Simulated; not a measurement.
**λ, α²F and ρ(T) of LaSi3Rh (I4mm)**

Question: is the lattice of LaSi3Rh (I4mm) stable, and if so, what are its coupling constant and resistivity?

Program: an electronic-structure code. Level of theory: DFT PBEsol, scalar-relativistic, plane waves, PAW. Results are calculated unless marked as measured.

Experimental background.

“Specific heat and muSR study on the noncentrosymmetric superconductor LaRhSi3” (2011, arxiv:1108.0193) reports for LaRhSi3, by specific heat, C/T against T^2 fit from 2.25 to 7 K (arc-melted annealed polycrystal): Sommerfeld coefficient γ (normal-state electronic specific heat coefficient, per mole formula …) 6.04 mJ/(mol K²).

### 1. Set-up

The structure is tetragonal, space group I4mm (No. 107). Conventional cell: a = 4.270 Å, b = 4.270 Å, c = 9.869 Å, α = 90.00°, β = 90.00°, γ = 90.00°. La has 12 Si at 3.14 to 3.36 Å and 5 Rh at 3.38 to 3.40 Å nearest. Si has 1 Rh at 2.39 Å and 4 Si at 2.60 Å and 4 La at 3.14 Å nearest. Nearest to Si lie 2 Rh at 2.38 Å and 6 Si at 2.60 to 3.02 Å and 4 La at 3.17 to 3.36 Å. Nearest to Rh lie 5 Si at 2.38 to 2.39 Å and 5 La at 3.38 to 3.40 Å. Farther neighbours are not listed.

### 2. Relaxation

Lattice constant and positions set the bands and the force constants, so the cell is relaxed first.

The input, input.yaml:

```yaml
crystal:
  lattice:
    - [-2.13486789, 2.13486789, 4.93463177]
    - [2.13486789, -2.13486789, 4.93463177]
    - [2.13486789, 2.13486789, -4.93463177]
  atoms:
    - { symbol: La, position: [0.99949889, 0.99949889, 0.0] }
    - { symbol: Si, position: [0.41193168, 0.41193168, 0.0] }
    - { symbol: Si, position: [0.26201892, 0.76201892, 0.5] }
    - { symbol: Si, position: [0.76201892, 0.26201892, 0.5] }
    - { symbol: Rh, position: [0.65453058, 0.65453058, 0.0] }
kpoints:
  mp_grid: { grid: [8, 8, 8] }
hamiltonian:
  xc: pbesol
scf:
  occupations: { method: gaussian, width: 0.1 }
output:
  forces: true
  stress: true
  eigenvalues: true
relax:
  adjacent_minimum: "off"
  f_tol: 0.005
  max_steps: 80
  cell: { stress_tol: 0.05 }
```

Command:

```console
$ dft run input.yaml --threads 16 --pin off --max-ram 61440MiB --backend cuda --events-out ev --progress --plain --runs-dir out --max-vram 78GiB
```

Numbers of over 12 decimals in the logs are rounded to 6 here.

Output:

```text
Engine: dft, aarch64-unknown-linux-gnu
Pseudopotentials: kind: paw
Pseudopotential: La, paw, valence charge 11, recommended cutoff 420 eV (normal), La.paw
Pseudopotential: Si, paw, valence charge 4, recommended cutoff 420 eV (normal), Si.paw
Pseudopotential: Rh, paw, valence charge 17, recommended cutoff 420 eV (normal), Rh.paw
Functional definition: PBEsol
  exchange = pbesol_x
  correlation = pbesol_c
[...]
Crystal: 5 atoms, lattice volume = 89.962 Å³
Basis set: ecut = 420 eV, 1753 PW (Γ), exchange–correlation on 80×80×80 points (8 copies of the dense FFT grid, shifted against one another)
Bands: 25, of which v1, the nominal top of the filled ones, is band 20 counted from 1 (19 counted from 0)
Symmetry: 8 space group operations
Space group: I4mm (ITA 107), of the structure as read, at distance tolerance 4.5e-5 Å
k-points: 59 of 512 (time reversal used)
Non-local potential: La, projectors of the file, l = 0: 3, l = 1: 2, l = 2: 2, l = 3: 3
Non-local potential: Si, projectors of the file, l = 0: 2, l = 1: 2, l = 2: 2
Non-local potential: Rh, projectors of the file, l = 0: 3, l = 1: 2, l = 2: 2, l = 3: 1
PAW form: soft (Blöchl's): semilocal exchange-correlation on the pseudo side does not see the compensation charge
PAW frozen core: La, regenerated for the run's functional, and the local potential with it (the file was generated under x = pbe(κ = 0.804, μ = 0.219515), c = pbe(β = 0.066725))
PAW frozen core: Si, regenerated for the run's functional, and the local potential with it (the file was generated under x = pbe(κ = 0.804, μ = 0.219515), c = pbe(β = 0.066725))
PAW frozen core: Rh, regenerated for the run's functional, and the local potential with it (the file was generated under x = pbe(κ = 0.804, μ = 0.219515), c = pbe(β = 0.066725))
PAW one-centre angular grid: La, 590 points (default); XC on 64 Gauss nodes
PAW one-centre angular grid: Si, 110 points (default); XC on 64 Gauss nodes
PAW one-centre angular grid: Rh, 590 points (default); XC on 64 Gauss nodes
Initial density: superposition of atomic densities (neutral atoms: chi_scale 0, normalization atom), corrected by the library's trained network
Initial wavefunctions: pseudopotential atomic-orbital guess
[...]
Functional: x = pbesol(κ = 0.804, μ = 0.123457), c = pbesol(β = 0.046)
SCF iter   1: F=—  HF=-14369.051269 eV  |F-HF|=—  |Δ(HF+E_count)|=         —  Δρ=6.06e-3  dr2=4.69e-2  ethr=1.77e-3  ⟨swp⟩=5.3  Hψ=6736  notcnv=0
preconditioner: auto → Kerker (q_TF=auto, 2.384 Å⁻¹)  [metal: Δε(μ)=0.020 eV  Ē_g=8.296 eV  σ=0.100 eV  W_gap=0.11  n_scr=14 (ndim 8)  ℏωp=21.4 eV  f_vac=0.000  D(μ)=2.01/eV (n_scr^D=10)]
SCF iter   2: F=—  HF=-14369.045819 eV  |F-HF|=—  |Δ(HF+E_count)|=   5.45e-3  Δρ=2.85e-3  dr2=1.20e-2  ethr=1.17e-4  ⟨swp⟩=2.3  Hψ=2711  notcnv=0
[...]
SCF iter   7: F=-14369.043751 eV  HF=-14369.043751 eV  |F-HF|=8.24e-9  |Δ(HF+E_count)|=   1.41e-7  Δρ=4.43e-6  dr2=1.99e-8  ethr=2.50e-10  ⟨swp⟩=8.0  Hψ=9532  notcnv=0
SCF 1 converged in 7 iterations: F = -14369.043751 eV  dr2 = 1.99e-8
  greatest PAW one-centre occupation: 1.000 electrons in one spin orbital (limit 2), on the Rh atom at site 4 (counted from 0), in its partial waves of l = 0
relax step   1: F+E_penalty+E_count = -14369.04375087 eV  Δ(F+E_penalty+E_count) = +0.000e0 eV  max|allowed force component| = 1.144e-1 eV/Å  Δτ_max = 0.0000 Å  P = -2.704 GPa  Ω = 89.962 Å³  (7 SCF iters, dr2 threshold 1.00e-7 eV, accepted)
[...]
Crystal: 5 atoms, lattice volume = 87.574 Å³
Basis set: ecut = 420 eV, 1685 PW (Γ), exchange–correlation on 80×80×80 points (8 copies of the dense FFT grid, shifted against one another)
[...]
iter 1 solved again at ethr=1.24e-4 eV; its pass at ethr=3.10e-3 eV (dr2=4.96e-2 eV) is discarded
SCF iter   1: F=—  HF=-14369.066765 eV  |F-HF|=—  |Δ(HF+E_count)|=         —  Δρ=5.12e-3  dr2=4.80e-2  ethr=1.24e-4  ⟨swp⟩=1.0  Hψ=9555  notcnv=0
preconditioner: auto → Kerker (q_TF=auto, 2.394 Å⁻¹)  [metal: Δε(μ)=0.035 eV  Ē_g=8.411 eV  σ=0.100 eV  W_gap=0.20  n_scr=14 (ndim 8)  ℏωp=21.7 eV  f_vac=0.000  D(μ)=2.04/eV (n_scr^D=10)]
[...]
SCF 2 converged in 6 iterations: F = -14369.059741 eV  dr2 = 1.25e-7
[...]
SCF 3 converged in 5 iterations: F = -14369.060753 eV  dr2 = 2.08e-7
[...]
SCF 4 converged in 6 iterations: F = -14369.060767 eV  dr2 = 6.25e-9
[...]
SCF 5 converged in 6 iterations: F = -14369.060764 eV  dr2 = 8.43e-10
[...]
SCF 6 converged in 7 iterations: F = -14369.060776 eV  dr2 = 5.94e-12
[...]
SCF iter   3: F=—  HF=-14369.060370 eV  |F-HF|=—  |Δ(HF+E_count)|=   2.02e-8  Δρ=4.78e-6  dr2=4.09e-9  ethr=5.62e-11  ⟨swp⟩=2.0  Hψ=1962  notcnv=0
SCF iter   4: F=—  HF=-14369.060370 eV  |F-HF|=—  |Δ(HF+E_count)|=   3.94e-9  Δρ=3.34e-7  dr2=7.90e-11  ethr=1.02e-11  ⟨swp⟩=2.0  Hψ=2543  notcnv=0
SCF iter   5: F=-14369.060370 eV  HF=-14369.060370 eV  |F-HF|=1.82e-11  |Δ(HF+E_count)|=  2.55e-11  Δρ=1.23e-7  dr2=1.67e-11  ethr=1.00e-12  ⟨swp⟩=6.0  Hψ=6223  notcnv=0
SCF 7 converged in 5 iterations: F = -14369.060370 eV  dr2 = 1.67e-11
relax step   7: F+E_penalty+E_count = -14369.06036981 eV  Δ(F+E_penalty+E_count) = +4.061e-4 eV  max|allowed force component| = 4.122e-4 eV/Å  Δτ_max = 0.0000 Å  P = -0.004 GPa  Ω = 88.053 Å³  stress off target by 4.88e-3 GPa  SCF on the basis re-selected at this cell (its energy is not comparable with the rows above)  (5 SCF iters)
basis re-selected at this cell: Δ(F+E_penalty+E_count) = +4.061e-4 eV, ΔP = -0.003 GPa vs the last step (what re-selecting the basis moved, of the pressure what is left beyond the Pulay correction that the steps carried, after the strain that the cell walked since its last selection, with what the two solves' SCF thresholds leave and, on support functions, any second-order correction that the steps lacked; it is no m [...]
SCF converged after 5 iterations
Free energy (F): -14369.060370 eV
Harris-Foulkes:  -14369.060370 eV  (|F-HF|=1.82e-11)
Internal energy: -14369.050133 eV  (E = F + TS)
E sigma→0 (E₀):  -14369.055252 eV
Entropy (-TS):   -0.010237 eV (-2.047 meV/atom)
Fermi energy:    13.158947 eV
--- Per-component energies (eV) ---
  E_band       = -174.245395
  E_kinetic    = 895.309588
  E_local      = -3043.448397  (includes V_loc(G=0)·N_el)
  E_nonlocal   = 529.428609
  E_hartree    = 1180.962055
  E_xc         = -528.604699
  E_vxc        = -573.063403  (∫ρ·V_xc dr)
  E_paw        = -10349.343703  (= ΣΔE_a)
  E_vpaw       = -344.397047  (= ΣTr[D̂ρ^β])
  E_aug_tail   = 0.000885  (compensation charges beyond the density's cutoff)
  E_ewald      = -3053.894862
  E_core_change = 0.540391  (= ΣΔE_core)
  E_smearing   = -0.010237  (= −TS)
  E_closure    = -0.000000  (closes the sum)
  Σ components = -14369.060370   (vs F -14369.060370, Δ=0.00e0)
--- Forces (eV/Å), atoms counted from 1 ---
  atom   1  La     0.00000000    -0.00000000     0.00031960
  atom   2  Si    -0.00000000    -0.00000000    -0.00041222
  atom   3  Si    -0.00000000    -0.00000000     0.00011371
  atom   4  Si     0.00000000    -0.00000000     0.00011371
  atom   5  Rh     0.00000000    -0.00000000    -0.00013503
  max |Σ_I F_I| component: 2.14e-7 eV/Å
--- Stress (GPa, compression-positive) ---
       -0.004883       0.000000      -0.000000
        0.000000      -0.004883       0.000000
       -0.000000      -0.000000      -0.002388
  P = ⅓ Tr σ = -0.0041 GPa (-0.041 kbar)
--- Band table (eV; the first three rows and the last of 59) ---
  k-point 0: bands = [... 16 lower, 10.5566, 11.4245, 11.4245, 13.4534, 13.4534, 14.4195, 14.6453, 15.3692, ... 1 higher]
  k-point 1: bands = [... 16 lower, 10.3973, 11.6395, 11.6635, 12.2493, 13.0686, 14.5811, 15.0846, 15.4555, ... 1 higher]
  k-point 2: bands = [... 16 lower, 10.8030, 11.1726, 11.7091, 12.0790, 13.7219, 14.8952, 15.3386, 15.4834, ... 1 higher]
  k-point 58: bands = [... 16 lower, 10.7284, 10.9250, 12.9526, 13.9444, 13.9444, 14.6323, 14.7132, 15.2092, ... 1 higher]
--- Relaxed structure (6 steps of the walk, 5 accepted, 1 SCFs on fresh bases) ---
  F+E_penalty+E_count = -14369.06036981 eV   max|allowed force component| = 4.122e-4 eV/Å   (the final SCF, on the basis selected at the relaxed cell)
  cell:  # Å, volume = 88.0527 Å³
    - [-2.119632, 2.119632, 4.899610]
    - [2.119632, -2.119632, 4.899610]
    - [2.119632, 2.119632, -4.899610]
  atoms:
    - { symbol: La, position: [0.999546, 0.999546, 0] }
    - { symbol: Si, position: [0.412282, 0.412282, 0] }
    - { symbol: Si, position: [0.262068, 0.762068, 0.500000] }
    - { symbol: Si, position: [0.762068, 0.262068, 0.500000] }
    - { symbol: Rh, position: [0.654036, 0.654036, 0] }
```

The job ended after 6.1 s (1 × NVIDIA GB200 with 16 threads of Arm Neoverse V2, shared host; peak memory 1.1 GiB; 16 s of CPU time).

Step by step:

| step | energy less that of the first step (eV) | largest force component (eV/Å) | pressure (GPa) | volume (Å³) |
| --- | --- | --- | --- | --- |
| 1 | 0.0000 | 0.1144 | -2.70 | 89.96 |
| 2 | -0.0160 | 0.0330 | 0.72 | 87.57 |
| 3 | -0.0170 | 0.0154 | -0.02 | 88.06 |
| 4 | -0.0170 | 0.0084 | -0.01 | 88.06 |
| 5 | -0.0170 | 0.0144 | 0.00 | 88.06 |
| 6 | -0.0170 | 0.0003 | 0.00 | 88.05 |
| 7* | -0.0166 | 0.0004 | 0.00 | 88.05 |

Relaxation steps marked * repeat the geometry before them on a plane-wave basis chosen anew for their cell, so energy and pressure can jump there. Relaxation step 5 was tried and not accepted.

The run keeps the 8 symmetry operations that it works with, so distortions that break them were not tested.

| conventional cell, symmetrised | before | after | change |
| --- | --- | --- | --- |
| a (Å) | 4.270 | 4.239 | -0.7 % |
| b (Å) | 4.270 | 4.239 | -0.7 % |
| c (Å) | 9.869 | 9.799 | -0.7 % |
| volume (Å³/atom) | 17.99 | 17.61 | -2.1 % |

The relaxed structure:

```xyz
5
Lattice="-2.1196 2.1196 4.8996 2.1196 -2.1196 4.8996 2.1196 2.1196 -4.8996" Properties=species:S:1:pos:R:3 pbc="T T T"
La    0.0000    0.0000    9.7948
Si    0.0000    0.0000    4.0400
Si    2.1196    0.0000    2.5681
Si    0.0000    2.1196    2.5681
Rh    0.0000    0.0000    6.4090
```

Numbers from this step:

| Item | Value |
| --- | --- |
| pressure | -0.004051 GPa |
| volume per atom | 17.61 Å³/atom |
| metallic on mesh | yes |
| gap on the k-mesh | 0 eV |

The largest force is now 4.1e-4 eV/Å and the largest stress component 0.0049 GPa.

### 3. Relaxing tightly for phonons

Phonons are second derivatives about the minimum, so the remaining forces must be small: the thresholds are tightened.

The input, input.yaml:

```yaml
crystal:
  lattice:
    - [-2.1196318929, 2.1196318929, 4.8996104432]
    - [2.1196318929, -2.1196318929, 4.8996104432]
    - [2.1196318929, 2.1196318929, -4.8996104432]
  atoms:
    - { symbol: La, position: [0.9995458755, 0.9995458755, 0.0] }
    - { symbol: Si, position: [0.4122816318, 0.4122816318, 0.0] }
    - { symbol: Si, position: [0.2620676152, 0.7620676152, 0.5] }
    - { symbol: Si, position: [0.7620676152, 0.2620676152, 0.5] }
    - { symbol: Rh, position: [0.6540362522, 0.6540362522, 0.0] }
kpoints:
  mp_grid: { grid: [10, 10, 10] }
hamiltonian:
  xc: pbesol
scf:
  occupations: { method: methfessel_paxton, width: 0.2 }
output:
  forces: true
  stress: true
  eigenvalues: true
relax:
  adjacent_minimum: "off"
  f_tol: 0.001
  max_steps: 60
  cell: { stress_tol: 0.01 }
```

Output:

```text
[the first part of the log is left out]
  E_core_change = 0.540391  (= ΣΔE_core)
  E_smearing   = -0.003258  (= −TS)
  E_closure    = -0.000000  (closes the sum)
  Σ components = -14369.057943   (vs F -14369.057943, Δ=0.00e0)
--- Forces (eV/Å), atoms counted from 1 ---
  atom   1  La     0.00000000    -0.00000000    -0.00001736
  atom   2  Si    -0.00000000     0.00000000     0.00002916
  atom   3  Si    -0.00000000    -0.00000000     0.00016972
  atom   4  Si     0.00000000    -0.00000000     0.00016972
[...]
--- Band table (eV; the first three rows and the last of 102) ---
[...]
--- Relaxed structure (5 steps of the walk, 5 accepted, 1 SCFs on fresh bases) ---
[...]
cell:  # Å, volume = 87.9859 Å³
    - [-2.119459, 2.119459, 4.896695]
    - [2.119459, -2.119459, 4.896695]
    - [2.119459, 2.119459, -4.896695]
  atoms:
    - { symbol: La, position: [0.999880, 0.999880, 0] }
    - { symbol: Si, position: [0.411990, 0.411990, 0] }
    - { symbol: Si, position: [0.262070, 0.762070, 0.5] }
    - { symbol: Si, position: [0.762070, 0.262070, 0.5] }
    - { symbol: Rh, position: [0.653990, 0.653990, 0] }
[key lines of the parts left out:]
P = ⅓ Tr σ = -0.0002 GPa (-0.002 kbar)
```

Wall time 9 s (1 × NVIDIA GB200 with 16 threads); peak memory 1.1 GiB; 33 s of CPU time.

Little changed from the start: no atom moved by 0.005 Å and no cell edge by 0.1 %.

Numbers from this step:

| Quantity | Value |
| --- | --- |
| pressure | -2.04e-4 GPa |
| volume per atom | 17.60 Å³/atom |

The largest force is now 3.5e-4 eV/Å and the largest stress component 9.7e-4 GPa, small enough for phonons.

(Continued in part 2 of 3.)

[Logs are printed without paths, hosts, clocks, repeated set-up lines and the standing remarks that a program may print on its own settings, such as how far it seeks lower states.]

[Hosts, paths, dates, database ids (printed as entryN), source tags and the programs' standing remarks are cut or masked in the printed files.]
